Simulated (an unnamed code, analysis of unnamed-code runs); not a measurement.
## How often does O try the jump in SnO2 (P4_2/mnm)?

Aim: the prefactor of a hop in SnO2 (P4_2/mnm) (V_O hop (2.6 Å), charge +2) from the modes of the moving atom at the start and at the top of a path found beforehand. Model: a cell of 72 host atoms with 1 O taken out.

Calculated with the unnamed code; plane-wave PAW DFT, PBEsol; finite-difference force constants of the moving atom alone; PAW set soft_1.

**1. The starting structure**

The cell holds 71 atoms: 24 Sn and 47 O. Its edges and angles: a = 9.536 Å, b = 9.536 Å, c = 9.636 Å, α = 90.0°, β = 90.0°, γ = 90.0°. It derives from SnO2 (space group P4_2/mnm). Nearest the centre at fractional (0.500, 0.500, 0.500): O44 at 1.18 Å, Sn61 at 1.75 Å, Sn67 at 1.76 Å, O12 at 2.56 Å, O64 at 2.56 Å, O18 at 2.56 Å, O70 at 2.57 Å, Sn42 at 3.36 Å. The cell carries charge +2.

The cell's shortest repeat is 9.5 Å.

**2. Vibrations of the moving atom at the start point**

Harmonic transition-state theory takes the prefactor from the modes at the minimum and at the top. Only the moving atom is displaced, by 0.02 Å, which takes six displaced runs and a reference; the host's atoms are held.

qp2.start.modes/input.yaml

```yaml
crystal:
  lattice:
    - [9.53562392, 0.0, 0.0]
    - [0.0, 9.53562392, 0.0]
    - [0.0, 0.0, 9.63570775]
  atoms:
    - { symbol: Sn, position: [0.24860558, 0.25087183, 0.16641531] }
    - { symbol: Sn, position: [0.00536516, -0.00521895, 0.00017511] }
    - { symbol: O, position: [0.0965163, 0.40461121, 0.16763476] }
    - { symbol: O, position: [0.40099885, 0.09636981, 0.16848809] }
    - { symbol: O, position: [0.15353871, 0.1519829, 0.00013747] }
    - { symbol: O, position: [0.34626988, 0.34785206, 0.00018647] }
    - { symbol: Sn, position: [0.24869262, 0.24994471, 0.50017147] }
    - { symbol: Sn, position: [-0.00464706, 0.00476982, 0.33154308] }
    - { symbol: O, position: [0.0935556, 0.40056371, 0.5001662] }
    - { symbol: O, position: [0.40043442, 0.09580841, 0.50018473] }
    - { symbol: O, position: [0.15288741, 0.15498197, 0.33319144] }
    - { symbol: O, position: [0.34653167, 0.35429012, 0.33611948] }
    - { symbol: Sn, position: [0.24863497, 0.25091021, 0.83390476] }
    - { symbol: Sn, position: [-0.00462394, 0.00479194, 0.66880843] }
    - { symbol: O, position: [0.09648011, 0.40459461, 0.83270058] }
    - { symbol: O, position: [0.40109585, 0.09650444, 0.8318745] }
    - { symbol: O, position: [0.15290844, 0.15499953, 0.66713927] }
    - { symbol: O, position: [0.34653857, 0.35440384, 0.66419468] }
    - { symbol: Sn, position: [0.25167275, 0.74845926, 0.16796769] }
    - { symbol: Sn, position: [-0.00065167, 0.50140929, 0.00016753] }
    - { symbol: O, position: [0.09881482, 0.90132352, 0.17120705] }
    - { symbol: O, position: [0.40533784, 0.59478497, 0.1694879] }
    - { symbol: O, position: [0.15592448, 0.65193646, 0.00016043] }
    - { symbol: O, position: [0.34822434, 0.8442075, 0.0001881] }
    - { symbol: Sn, position: [0.2330603, 0.76709082, 0.50017508] }
    - { symbol: Sn, position: [-0.00073305, 0.4994972, 0.33399621] }
    - { symbol: O, position: [0.08805728, 0.91212525, 0.50017564] }
    - { symbol: O, position: [0.1619385, 0.64751023, 0.33940223] }
    - { symbol: O, position: [0.35271979, 0.83806101, 0.33941296] }
    - { symbol: Sn, position: [0.25168835, 0.74847345, 0.83238289] }
    - { symbol: Sn, position: [-0.00071018, 0.49952495, 0.66632364] }
    - { symbol: O, position: [0.09883835, 0.90134506, 0.82914306] }
    - { symbol: O, position: [0.40534005, 0.59478537, 0.83085849] }
    - { symbol: O, position: [0.16206002, 0.64745058, 0.66093803] }
    - { symbol: O, position: [0.35265603, 0.83818665, 0.66094484] }
    - { symbol: Sn, position: [0.75386866, 0.24628937, 0.16468258] }
    - { symbol: Sn, position: [0.49873863, 0.00079882, 0.00017746] }
    - { symbol: O, position: [0.60158351, 0.39859474, 0.15661457] }
    - { symbol: O, position: [0.9047316, 0.09536457, 0.16415858] }
    - { symbol: O, position: [0.65507996, 0.14963661, 0.00017509] }
    - { symbol: O, position: [0.85052804, 0.34504653, 0.00016807] }
    - { symbol: Sn, position: [0.74948368, 0.25066276, 0.50017218] }
    - { symbol: Sn, position: [0.50062829, 0.00085676, 0.3340205] }
    - { symbol: O, position: [0.58738139, 0.41278458, 0.50017255] }
    - { symbol: O, position: [0.90047762, 0.09964869, 0.5001758] }
    - { symbol: O, position: [0.64884441, 0.15989232, 0.33360467] }
    - { symbol: O, position: [0.84035271, 0.35118603, 0.33360745] }
    - { symbol: Sn, position: [0.75385574, 0.24627794, 0.83566114] }
    - { symbol: Sn, position: [0.50065025, 0.00087962, 0.66634865] }
    - { symbol: O, position: [0.60157118, 0.39858158, 0.8437345] }
    - { symbol: O, position: [0.90476544, 0.09539762, 0.83619135] }
    - { symbol: O, position: [0.64894335, 0.15981235, 0.66673706] }
    - { symbol: O, position: [0.84027015, 0.35128887, 0.66673833] }
    - { symbol: Sn, position: [0.74923755, 0.75150975, 0.16644375] }
    - { symbol: Sn, position: [0.49764038, 0.50250681, 0.00017385] }
    - { symbol: O, position: [0.59557133, 0.90368283, 0.16764469] }
    - { symbol: O, position: [0.90362321, 0.59902952, 0.16846888] }
    - { symbol: O, position: [0.65227786, 0.65389488, 0.00016161] }
    - { symbol: O, position: [0.8481831, 0.84658791, 0.00021129] }
    - { symbol: Sn, position: [0.75020199, 0.75145183, 0.50017371] }
    - { symbol: Sn, position: [0.51303497, 0.48703837, 0.31903646] }
    - { symbol: O, position: [0.59960334, 0.90661007, 0.5001787] }
    - { symbol: O, position: [0.90432089, 0.59969654, 0.50015965] }
    - { symbol: O, position: [0.64572599, 0.65362839, 0.33614835] }
    - { symbol: O, position: [0.84516913, 0.84721978, 0.33320911] }
    - { symbol: Sn, position: [0.74927535, 0.75154269, 0.83393208] }
    - { symbol: Sn, position: [0.51311094, 0.4871089, 0.68131144] }
    - { symbol: O, position: [0.59555413, 0.90365005, 0.83271033] }
    - { symbol: O, position: [0.90376061, 0.59913515, 0.83185872] }
    - { symbol: O, position: [0.64584659, 0.6536243, 0.66422965] }
    - { symbol: O, position: [0.84517917, 0.84724381, 0.66715407] }
  symmetry: { detect: false }
total_charge: 2
basis:
  ecutwfc: 420
  xc_grid: 2
hamiltonian:
  xc: pbesol
  pseudopotentials: { kind: paw, paw: { folder: soft_1 }, xc_functional: pbe }
kpoints:
  mp_grid: { grid: [1, 1, 1], shift: [0.25, 0.25, 0.25] }
scf:
  occupations: { method: fixed }
  max_iter: 120
phonons:
  supercell: [1, 1, 1]
  displaced_sites: [43]
  amplitude: 0.02
```

The run is started by

```console
$ dft run input.yaml --threads 4 --pin off --max-ram 8478MiB --backend cpu --events-out ev --progress --plain --runs-dir out
```

Numbers of over 12 decimals in the logs are rounded to 6 here.

Output:

```text
[... repeated set-up lines and file paths are left out, and long positions are rounded to six places ...]
Engine: dft, aarch64-unknown-linux-gnu
Pseudopotentials: kind: paw
Pseudopotential: Sn, paw, valence charge 14, recommended cutoff 420 eV (normal), soft_1/Sn.paw
Pseudopotential: O, paw, valence charge 6, recommended cutoff 420 eV (normal), soft_1/O.paw
Functional definition: PBEsol
  exchange = pbesol_x
  correlation = pbesol_c
Crystal: 71 atoms, lattice volume = 876.157 Å³
Basis set: ecut = 420 eV, 17081 PW (Γ), exchange–correlation on 128×128×144 points (8 copies of the dense FFT grid, shifted against one another)
Bands: 379, of which v1, the nominal top of the filled ones, is band 308 counted from 1 (307 counted from 0)
Symmetry: 1 space group operations
k-points: 1
Non-local potential: Sn, projectors of the file, l = 0: 2, l = 1: 2, l = 2: 2, l = 3: 1
Non-local potential: O, projectors of the file, l = 0: 2, l = 1: 2, l = 2: 1
PAW form: soft (Blöchl's): semilocal exchange-correlation on the pseudo side does not see the compensation charge
PAW frozen core: Sn, regenerated for the run's functional, and the local potential with it (the file was generated under x = pbe(κ = 0.804, μ = 0.219515), c = pbe(β = 0.066725))
PAW frozen core: O, regenerated for the run's functional, and the local potential with it (the file was generated under x = pbe(κ = 0.804, μ = 0.219515), c = pbe(β = 0.066725))
PAW one-centre angular grid: Sn, 590 points (default); XC on 64 Gauss nodes
PAW one-centre angular grid: O, 110 points (default); XC on 64 Gauss nodes
Initial density: superposition of atomic densities (chi_scale 0.1, normalization cell, long waves kept (reshape's long-wave potential 0.10 eV rms))
Initial wavefunctions: pseudopotential atomic-orbital guess
Functional: x = pbesol(κ = 0.804, μ = 0.123457), c = pbesol(β = 0.046)
SCF iter   1: F=—  HF=-169186.993096 eV  |F-HF|=—  |Δ(HF+E_count)|=         —  Δρ=7.33e-2  dr2=3.63e1  ethr=3.10e-3  ⟨swp⟩=4.0  Hψ=1304  notcnv=0  defer=68
preconditioner: auto → Resta (q_TF=auto, 2.573 Å⁻¹)  ε∞=3.5  [insulator: Δε(μ)=2.337 eV  Ē_g=19.827 eV  n_scr=250 (ndim 8)  ℏωp=31.1 eV  f_vac=0.003  ε∞_Penn≈3.5]
SCF iter   2: F=—  HF=-169178.825043 eV  |F-HF|=—  |Δ(HF+E_count)|=    8.17e0  Δρ=3.61e-2  dr2=6.44e0  ethr=3.10e-3  ⟨swp⟩=3.0  Hψ=748  notcnv=0  defer=67
SCF iter   3: F=—  HF=-169177.585332 eV  |F-HF|=—  |Δ(HF+E_count)|=    1.24e0  Δρ=1.10e-2  dr2=1.08e0  ethr=1.05e-3  ⟨swp⟩=3.0  Hψ=584  notcnv=0  defer=69
SCF iter   4: F=—  HF=-169177.433160 eV  |F-HF|=—  |Δ(HF+E_count)|=   1.52e-1  Δρ=2.47e-3  dr2=4.64e-2  ethr=1.75e-4  ⟨swp⟩=3.0  Hψ=499  notcnv=0  defer=69
SCF iter   5: F=—  HF=-169177.453973 eV  |F-HF|=—  |Δ(HF+E_count)|=   2.08e-2  Δρ=1.09e-3  dr2=8.95e-3  ethr=7.53e-6  ⟨swp⟩=3.0  Hψ=457  notcnv=0  defer=69
SCF iter   6: F=—  HF=-169177.457894 eV  |F-HF|=—  |Δ(HF+E_count)|=   3.92e-3  Δρ=8.30e-4  dr2=5.18e-3  ethr=1.45e-6  ⟨swp⟩=2.0  Hψ=622  notcnv=0  defer=69
SCF iter   7: F=—  HF=-169177.457568 eV  |F-HF|=—  |Δ(HF+E_count)|=   3.25e-4  Δρ=1.16e-4  dr2=1.20e-4  ethr=8.40e-7  ⟨swp⟩=2.0  Hψ=500  notcnv=0  defer=69
SCF iter   8: F=—  HF=-169177.457767 eV  |F-HF|=—  |Δ(HF+E_count)|=   1.99e-4  Δρ=1.04e-4  dr2=8.05e-5  ethr=1.94e-8  ⟨swp⟩=2.0  Hψ=622  notcnv=0  defer=67
SCF iter   9: F=—  HF=-169177.457800 eV  |F-HF|=—  |Δ(HF+E_count)|=   3.28e-5  Δρ=2.24e-5  dr2=4.85e-6  ethr=1.31e-8  ⟨swp⟩=2.0  Hψ=493  notcnv=0  defer=67
SCF iter  10: F=—  HF=-169177.459167 eV  |F-HF|=—  |Δ(HF+E_count)|=   1.37e-3  Δρ=9.59e-6  dr2=8.18e-7  ethr=7.87e-10  ⟨swp⟩=2.0  Hψ=686  notcnv=0  defer=67
[...]
SCF 1 converged in 14 iterations: F = -169177.459167 eV  dr2 = 6.22e-10
  greatest PAW one-centre occupation: 0.997 electrons in one spin orbital (limit 2), on the Sn atom at site 13 (counted from 0), in its partial waves of l = 2
Initial density: handed on by an earlier stage of this run
Initial wavefunctions: those handed on with the density
[...]
SCF 2 converged in 10 iterations: F = -169177.457502 eV  dr2 = 9.46e-11
[...]
SCF 3 converged in 7 iterations: F = -169177.457549 eV  dr2 = 2.81e-11
[...]
SCF 4 converged in 11 iterations: F = -169177.457545 eV  dr2 = 5.98e-12
[...]
SCF 5 converged in 7 iterations: F = -169177.457506 eV  dr2 = 2.88e-11
[...]
SCF iter   8: F=—  HF=-169177.454550 eV  |F-HF|=—  |Δ(HF+E_count)|=   1.57e-9  Δρ=5.04e-7  dr2=1.86e-9  ethr=1.00e-12  ⟨swp⟩=2.0  Hψ=620  notcnv=0  defer=67
SCF iter   9: F=-169177.454550 eV  HF=-169177.454550 eV  |F-HF|=2.91e-11  |Δ(HF+E_count)|=  8.73e-11  Δρ=1.02e-7  dr2=8.03e-11  ethr=1.00e-12  ⟨swp⟩=4.0  Hψ=1528  notcnv=0
SCF 6 converged in 9 iterations: F = -169177.454550 eV  dr2 = 8.03e-11
iter 1 solved again at ethr=1.05e-9 eV; its pass at ethr=3.10e-3 eV (dr2=6.47e-6 eV) is discarded
SCF iter   1: F=—  HF=-169177.454512 eV  |F-HF|=—  |Δ(HF+E_count)|=         —  Δρ=6.38e-5  dr2=4.06e-6  ethr=1.05e-9  ⟨swp⟩=4.0  Hψ=1397  notcnv=0  defer=67
SCF iter   2: F=—  HF=-169177.454552 eV  |F-HF|=—  |Δ(HF+E_count)|=   4.01e-5  Δρ=3.23e-5  dr2=9.93e-7  ethr=6.58e-10  ⟨swp⟩=2.0  Hψ=584  notcnv=0  defer=67
SCF iter   3: F=—  HF=-169177.454553 eV  |F-HF|=—  |Δ(HF+E_count)|=   3.70e-7  Δρ=8.57e-6  dr2=4.20e-7  ethr=1.61e-10  ⟨swp⟩=2.0  Hψ=620  notcnv=0  defer=67
SCF iter   4: F=—  HF=-169177.454553 eV  |F-HF|=—  |Δ(HF+E_count)|=   7.35e-8  Δρ=1.08e-6  dr2=5.56e-9  ethr=6.82e-11  ⟨swp⟩=2.0  Hψ=620  notcnv=0  defer=67
SCF iter   5: F=—  HF=-169177.454553 eV  |F-HF|=—  |Δ(HF+E_count)|=  8.15e-10  Δρ=4.95e-7  dr2=1.71e-9  ethr=1.00e-12  ⟨swp⟩=2.0  Hψ=620  notcnv=0  defer=67
SCF iter   6: F=—  HF=-169177.454553 eV  |F-HF|=—  |Δ(HF+E_count)|=  1.46e-10  Δρ=1.92e-7  dr2=2.42e-10  ethr=1.00e-12  ⟨swp⟩=2.0  Hψ=442  notcnv=0  defer=67
SCF iter   7: F=-169177.454553 eV  HF=-169177.454553 eV  |F-HF|=0.00e0  |Δ(HF+E_count)|=  2.91e-11  Δρ=5.65e-8  dr2=1.82e-11  ethr=1.00e-12  ⟨swp⟩=4.0  Hψ=1171  notcnv=0
SCF 7 converged in 7 iterations: F = -169177.454553 eV  dr2 = 1.82e-11
SCF converged after 14 iterations
Free energy (F): -169177.459167 eV
Harris-Foulkes:  -169177.459167 eV  (|F-HF|=2.33e-10)
Internal energy: -169177.459167 eV  (E = F + TS)
E sigma→0 (E₀):  -169177.459167 eV
Fermi energy:    8.855296 eV
--- Per-component energies (eV) ---
  E_band       = -1683.481767
  E_kinetic    = 11981.575232
  E_local      = -38839.448078  (includes V_loc(G=0)·N_el)
  E_nonlocal   = 6012.852382
  E_hartree    = 17626.947534
  E_xc         = -6271.012337
  E_vxc        = -6145.673448  (∫ρ·V_xc dr)
  E_paw        = -110589.201379  (= ΣΔE_a)
  E_vpaw       = -9946.729907  (= ΣTr[D̂ρ^β])
  E_aug_tail   = 0.045567  (compensation charges beyond the density's cutoff)
  E_ewald      = -49107.712770
  E_core_change = 8.494681  (= ΣΔE_core)
  E_smearing   = -0.000000  (= −TS)
  E_closure    = 0.000000  (closes the sum)
  E_deformation_potential = 34.819676  (in the stress; not in F)
  Σ components = -169177.459167   (vs F -169177.459167, Δ=0.00e0)
--- Forces (eV/Å), atoms counted from 1 ---
  atom   1  Sn    -0.00035008     0.00033400     0.00061979
  atom   2  Sn     0.00050984    -0.00036644     0.00000522
  [... 4 atoms left out ...]
  atom   7  Sn    -0.00047424     0.00061639     0.00027087
  [... 4 atoms left out ...]
  atom  12  O     -0.00041518     0.00005434    -0.00014508
  [... 5 atoms left out ...]
  atom  18  O     -0.00091076     0.00008794     0.00013861
  [... 23 atoms left out ...]
  atom  42  Sn     0.00099144    -0.00083754    -0.00000400
  [... 1 atom left out ...]
  atom  44  O     -0.00038332     0.00018676    -0.00006856
  [... 15 atoms left out ...]
  atom  60  Sn    -0.00103680     0.00051991     0.00019039
  atom  61  Sn    -0.00083421     0.00115034     0.00087749
  [... 2 atoms left out ...]
  atom  64  O     -0.00017781     0.00032658     0.00005682
  [... 2 atoms left out ...]
  atom  67  Sn    -0.00094054     0.00129513    -0.00106738
  [... 2 atoms left out ...]
  atom  70  O     -0.00003209     0.00055961     0.00007832
  [... 1 atom left out ...]
  max |Σ_I F_I| component: 5.12e-6 eV/Å
--- Band table (eV) ---
  k-point 0: bands = ["-12.2108", "-12.0998", "-12.0657", "-12.0370", [... 371 left out ...] "19.6544", "19.7030", "19.7230", "19.7307"]
--- Phonons: 6 displaced members + reference (amplitude 0.02 Å, Σ member SCF iterations 51) ---
  symmetry images taken by strict's conditions (phonons.symmetry_images: auto; settled by no image being taken that strict refuses)
  force constants formed among 1 of 71 sites (O 43); the other 70 at rest. The modes move the named sites alone.
  the frequencies, the zero-point energy and the sums are of the block with the acoustic sum rule laid on its rows. Row sums over every site: 1.6e-4 eV/Å² at the most
  transpose residual: 1.5e-5 eV/Å²
  largest component of a force at the reference: 3.8e-4 eV/Å on a named site, 2.3e-3 eV/Å on a site at rest
  frequencies among the named sites at Γ of the cell (cm⁻¹): 250.56 465.08 626.46
  unstable modes among the named sites: 0
  frequencies as built, with no sum rule (cm⁻¹): 250.56 465.08 626.46
  zero-point energy: 0.083200 eV/cell   skipped modes (ω ≤ 0): 0
  not written: the harmonic force-constant file, the file of eigenvectors (these modes' are written with the force constants), the density of states and the dispersion, which are of every site
```

The job ended after 2.6 min (4 threads of Arm Neoverse V1, shared host; peak memory 1.9 GiB).

Reading the cycles: dr2 is the Hartree energy of the density residual (eV), the measure of convergence; HF is the Harris–Foulkes estimate of the energy, which meets the free energy F at convergence.

Read from the output:

- free energy: -169177.4592 eV
- frequencies of moving atom: 250.6, 465.1, 626.5 cm⁻¹ (negative: imaginary)

The three modes are 251, 465 and 626 cm⁻¹: all real, a minimum for this atom with the others held.

(Part 1 of 2 ends here.)

[Logs are printed without paths, hosts, clocks, repeated set-up lines and the standing remarks that a program may print on its own settings, such as how far it seeks lower states.]

[Hosts, paths, dates, database ids (printed as entryN), source tags and the programs' standing remarks are cut or masked in the printed files.]
